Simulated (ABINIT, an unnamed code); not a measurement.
**Quasiparticle gap of Rb3Sb (Fm-3m) in ABINIT**

How does a plane-wave GW calculation on Rb3Sb (Fm-3m) run from the first input to the gap?

Calculated with ABINIT 10.8.3; LDA and many-body steps on it, plane waves.

### Step 1. The structure

Symmetry: Fm-3m, No. 225, cubic system. The conventional cell has a = 8.863 Å, b = 8.863 Å, c = 8.863 Å, α = 90.00°, β = 90.00°, γ = 90.00°. Nearest to Rb lie 8 Rb at 3.84 Å. Rb has 4 Rb at 3.84 Å and 4 Sb at 3.84 Å nearest. Sb has 8 Rb at 3.84 Å nearest. Farther neighbours are not listed.

The cell and positions are those that the Materials Project relaxed with its own functionals (PBE, PBE+U or r2SCAN), kept fixed. Spin-orbit coupling is left out unless a step names it.

### Step 2. Ground state

This step: ABINIT 10.8.3; DFT, LDA, plane waves, norm-conserving pseudopotentials.

The ground-state density comes first.

Input file run.abi:

```
acell 3*1.0 Angstrom
rprim 
  0.000000000000 4.431586290100 4.431586290100
  4.431586290100 0.000000000000 4.431586290100
  4.431586290100 4.431586290100 0.000000000000
ntypat 2
znucl 37 51
natom 4
typat 1 1 1 2
xred 
  0.000000000000 0.000000000000 0.000000000000
  0.750000000000 0.750000000000 0.750000000000
  0.250000000000 0.250000000000 0.250000000000
  0.500000000000 0.500000000000 0.500000000000
pp_dirpath "pseudos"
pseudos "Rb.upf, Sb.upf"
ecut 40
ngkpt 4 4 4
nshiftk 1
shiftk 0 0 0
kptopt 1
chksymbreak 0
nband 31
occopt 1
tolvrs 1e-10
nstep 60
prtwf 0
optforces 0
optstress 0
indata_prefix "in"
outdata_prefix "out"
tmpdata_prefix "tmp"
```

Launch:

```console
$ OMP_NUM_THREADS=1 mpirun -n 4 abinit run.abi > log
```

Numbers of over 12 decimals in the logs are rounded to 6 here.

Log:

```text
.Version 10.8.3 of ABINIT. v10.8.2 released Aug 2026.

 Symmetries : space group Fm -3 m (#225); Bravais cF (face-center cubic)
================================================================================
 Values of the parameters that define the memory need of the present run
     intxc =       0    ionmov =       0      iscf =       7    lmnmax =       6
     lnmax =       6     mgfft =      72  mpssoang =       3    mqgrid =    3001
     natom =       4  nloc_mem =       1    nspden =       1   nspinor =       1
    nsppol =       1      nsym =      48    n1xccc =    2501    ntypat =       2
    occopt =       1   xclevel =       1
-    mband =          31        mffmem =           1         mkmem =           2
       mpw =       14232          nfft =      373248          nkpt =           8
================================================================================
  Rough estimation (10% accuracy) of disk space for files :
================================================================================

--------------------------------------------------------------------------------
------------- Echo of variables that govern the present computation ------------
--------------------------------------------------------------------------------
 -outvars: echo values of preprocessed input variables --------
            acell      1.8897261259E+00  1.8897261259E+00  1.8897261259E+00 Bohr

      chksymbreak           0
             ecut      4.00000000E+01 Hartree
-          fftalg         312

              ixc       -1012
              kpt      0.00000000E+00  0.00000000E+00  0.00000000E+00
                       2.50000000E-01  0.00000000E+00  0.00000000E+00
                       5.00000000E-01  0.00000000E+00  0.00000000E+00
                       2.50000000E-01  2.50000000E-01  0.00000000E+00
                       5.00000000E-01  2.50000000E-01  0.00000000E+00
                      -2.50000000E-01  2.50000000E-01  0.00000000E+00
                       5.00000000E-01  5.00000000E-01  0.00000000E+00
                      -2.50000000E-01  5.00000000E-01  2.50000000E-01
         kptrlatt        4    0    0      0    4    0      0    0    4
          kptrlen      4.73732376E+01
P           mkmem           2
            natom           4
            nband          31
            ngfft          72      72      72
             nkpt           8
            nstep          60
             nsym          48
           ntypat           2
              occ      2.000000  2.000000  2.000000  2.000000  2.000000  2.000000
                       2.000000  2.000000  2.000000  2.000000  2.000000  2.000000
                       2.000000  2.000000  2.000000  2.000000  2.000000  2.000000
                       2.000000  2.000000  2.000000  2.000000  2.000000  2.000000
                       2.000000  0.000000  0.000000  0.000000  0.000000  0.000000
                       0.000000
        optforces           0
        optstress           0
            prtwf           0
            rprim      0.0000000000E+00  4.4315862901E+00  4.4315862901E+00
                       4.4315862901E+00  0.0000000000E+00  4.4315862901E+00
                       4.4315862901E+00  4.4315862901E+00  0.0000000000E+00
          spgroup         225

           tolvrs      1.00000000E-10

             xred      0.0000000000E+00  0.0000000000E+00  0.0000000000E+00
                       7.5000000000E-01  7.5000000000E-01  7.5000000000E-01
[...]
znucl       37.00000   51.00000

================================================================================

 chkinp: Checking input parameters for consistency.

================================================================================
== DATASET  1 ==================================================================
-   mpi_nproc: 4, omp_nthreads: 1 (-1 if OMP is not activated)

--- !DatasetInfo
iteration_state: {dtset: 1, }
dimensions: {natom: 4, nkpt: 8, mband: 31, nsppol: 1, nspinor: 1, nspden: 1, mpw: 14232, }
cutoff_energies: {ecut:  40.0, pawecutdg:  -1.0, }
electrons: {nelect:   5.00000000E+01, charge:   0.00000000E+00, occopt:   1.00000000E+00, tsmear:   1.00000000E-02, }

 Real(R)+Recip(G) space primitive vectors, cartesian coordinates (Bohr,Bohr^-1):
 R(1)=  0.0000000  8.3744844  8.3744844  G(1)= -0.0597052  0.0597052  0.0597052
 R(2)=  8.3744844  0.0000000  8.3744844  G(2)=  0.0597052 -0.0597052  0.0597052
 R(3)=  8.3744844  8.3744844  0.0000000  G(3)=  0.0597052  0.0597052 -0.0597052
 Unit cell volume ucvol=  1.1746385E+03 bohr^3
 Angles (23,13,12)=  6.00000000E+01  6.00000000E+01  6.00000000E+01 degrees

 getcut: wavevector=  0.0000  0.0000  0.0000  ngfft=  72  72  72
         ecut(hartree)=     40.000   => boxcut(ratio)=   2.13533

--- Pseudopotential description ------------------------------------------------
- Rb Generated using ONCVPSP code by D. R. Hamann
- 37.00000   9.00000  180309                  znucl, zion, pspdat
12 -1012 2 -1 2226                            pspcod,pspxc,lmax,lloc,mmax
     nproj     2     2     2
  pspatm : epsatm=   34.43095479
         --- l  ekb(1:nproj) -->
[...]
pspatm: atomic psp has been read  and splines computed

- Sb Generated using ONCVPSP code by D. R. Hamann
- 51.00000  23.00000  180309                  znucl, zion, pspdat
12 -1012 2 -1 1416                            pspcod,pspxc,lmax,lloc,mmax
     nproj     2     2     2
  pspatm : epsatm=   28.31692806
         --- l  ekb(1:nproj) -->
[...]
pspatm: atomic psp has been read  and splines computed

   6.58048962E+03                                ecore*ucvol(ha*bohr**3)
--------------------------------------------------------------------------------

_setup2: Arith. and geom. avg. npw (full set) are   14186.859   14186.843

================================================================================

--- !BeginCycle
iteration_state: {dtset: 1, }
solver: {iscf: 7, nstep: 60, nline: 4, wfoptalg: 0, }
tolerances: {tolvrs: 1.00E-10, }

     iter   Etot(hartree)      deltaE(h)  residm     vres2
 ETOT  1  -332.65235908979    -3.327E+02 7.895E-01 3.389E+02
 ETOT  2  -334.14360734422    -1.491E+00 8.176E-03 9.130E+02
 ETOT  3  -334.15383146888    -1.022E-02 1.672E-03 7.128E+02
 ETOT  4  -334.18517220715    -3.134E-02 3.407E-03 3.261E+01
 ETOT  5  -334.18670781931    -1.536E-03 3.534E-04 1.307E+00
 ETOT  6  -334.18676248732    -5.467E-05 1.659E-04 7.263E-01
 ETOT  7  -334.18678274745    -2.026E-05 1.879E-04 2.675E-01
 ETOT  8  -334.18679480098    -1.205E-05 7.341E-05 4.405E-03
 ETOT  9  -334.18679500308    -2.021E-07 1.062E-04 4.101E-06
 ETOT 10  -334.18679500324    -1.609E-10 3.591E-05 1.502E-07
 ETOT 11  -334.18679500323     1.438E-11 4.528E-05 1.980E-09
 ETOT 12  -334.18679500323    -5.684E-13 6.312E-05 1.398E-10
 ETOT 13  -334.18679500324    -8.981E-12 7.528E-05 1.612E-12

 At SCF step   13       vres2   =  1.61E-12 < tolvrs=  1.00E-10 =>converged.

--- !ResultsGS
iteration_state: {dtset: 1, }
comment   : Summary of ground state results
lattice_vectors:
- [  0.0000000,   8.3744844,   8.3744844, ]
- [  8.3744844,   0.0000000,   8.3744844, ]
- [  8.3744844,   8.3744844,   0.0000000, ]
lattice_lengths: [  11.84331,   11.84331,   11.84331, ]
lattice_angles: [ 60.000,  60.000,  60.000, ] # degrees, (23, 13, 12)
lattice_volume:   1.1746385E+03
convergence: {deltae: -8.981E-12, res2:  1.612E-12, residm:  7.528E-05, diffor:  0.000E+00, }
etotal    :  -3.34186795E+02
entropy   :   0.00000000E+00
fermie    :   7.85903924E-02
cartesian_stress_tensor: null
pressure_GPa: null
xred      :
- [  0.0000E+00,   0.0000E+00,   0.0000E+00, Rb]
- [  7.5000E-01,   7.5000E-01,   7.5000E-01, Rb]
- [  2.5000E-01,   2.5000E-01,   2.5000E-01, Rb]
- [  5.0000E-01,   5.0000E-01,   5.0000E-01, Sb]
cartesian_forces: null
force_length_stats: {min: null, max: null, mean: null, }

 Integrated electronic density in atomic spheres:
 ------------------------------------------------
 Atom  Sphere_radius  Integrated_density
[...]
4        2.00000         19.19134345
================================================================================

 ----iterations are completed or convergence reached----

 Mean square residual over all n,k,spin=   41.394E-08; max=  75.279E-06
 reduced coordinates (array xred) for    4 atoms
       0.000000000000      0.000000000000      0.000000000000
       0.750000000000      0.750000000000      0.750000000000
       0.250000000000      0.250000000000      0.250000000000
       0.500000000000      0.500000000000      0.500000000000
 rms dE/dt=  0.0000E+00; max dE/dt=  0.0000E+00; dE/dt below (all hartree)
    1       0.000000000000      0.000000000000      0.000000000000
    2       0.000000000000      0.000000000000      0.000000000000
    3       0.000000000000      0.000000000000      0.000000000000
    4       0.000000000000      0.000000000000      0.000000000000

 cartesian coordinates (angstrom) at end:
    1      0.000000     0.000000     0.000000
    2      6.647379     6.647379     6.647379
    3      2.215793     2.215793     2.215793
    4      4.431586     4.431586     4.431586
 length scales=  1.889726125908  1.889726125908  1.889726125908 bohr
              =  1.000000000000  1.000000000000  1.000000000000 angstroms
 prteigrs : about to open file out_EIG
 Fermi (or HOMO) energy (hartree) =   0.07859   Average Vxc (hartree)=  -0.30182
 Eigenvalues (hartree) for nkpt=   8  k points:
 kpt#   1, nband= 31, wtk=  0.01563, kpt=  0.0000  0.0000  0.0000 (reduced coord)
  -5.13443   -3.41085   -3.41085   -3.41085   -0.96369   -0.92884   -0.92808   -0.90954
  -0.90954   -0.90954   -0.90940   -0.90940   -0.38081   -0.38081   -0.38081   -0.34861
  -0.34861   -0.34861   -0.34145   -0.34145   -0.34145   -0.19029    0.07250    0.07250
   0.07250    0.08867    0.15832    0.15832    0.20794    0.20794    0.20794
 prteigrs : prtvol=0 or 1, do not print more k-points.

--- !EnergyTerms
iteration_state     : {dtset: 1, }
comment             : Components of total free energy in Hartree
kinetic             :  1.07234498789243E+02
hartree             :  1.23416526817607E+02
xc                  : -5.54838735554207E+01
Ewald energy        : -1.51980398502404E+02
psp_core            :  5.60214029188946E+00
local_psp           : -3.49279474698578E+02
non_local_psp       : -1.36962141455735E+01
total_energy        : -3.34186795003236E+02
total_energy_eV     : -9.09368595713953E+03
band_energy         : -5.18977770812934E+01

== END DATASET(S) ==============================================================
================================================================================

 -outvars: echo values of variables after computation  --------
           etotal     -3.3418679500E+02
            nband          31
             nkpt           8
          spgroup         225
 [... the other variables as echoed above ...]

 Calculation completed.
```

It took 56 s on 4 MPI ranks of Arm Neoverse V1, shared host; peak memory 0.64 GiB.

This step gave:

| Item | Value |
| --- | --- |
| total energy | -9093.6860 eV |
| gap | 0.2743 eV |
| k of the valence top | 0.5, 0.5, 0 |
| k of the conduction bottom | 0, 0, 0 |
| least direct gap | 0.4400 eV |

The gap is indirect, with the least direct gap 0.17 eV higher.

(Part 1 of 3 ends here.)

[Paths, hosts, dates, memory and timing lines, banners, echoed tables and standing remarks are left out of the program output.]

[Logs are printed without paths, hosts, clocks, repeated set-up lines and the standing remarks that a program may print on its own settings, such as how far it seeks lower states.]

[Runs of the session that timed out or met a known fault of the program may be left out.]

[Hosts, paths, dates, database ids (printed as entryN), source tags and the programs' standing remarks are cut or masked in the printed files.]

[G0W0 gaps are taken among the corrected bands and points alone; a level outside them can change the order at an edge.]

[Where the unnamed code stands beside ABINIT at settings called matched, ABINIT's density can come from a denser mesh and the files from another edition; pairs whose starting gaps differed by over 0.03 eV were left out, so agreement reads better than it is.]
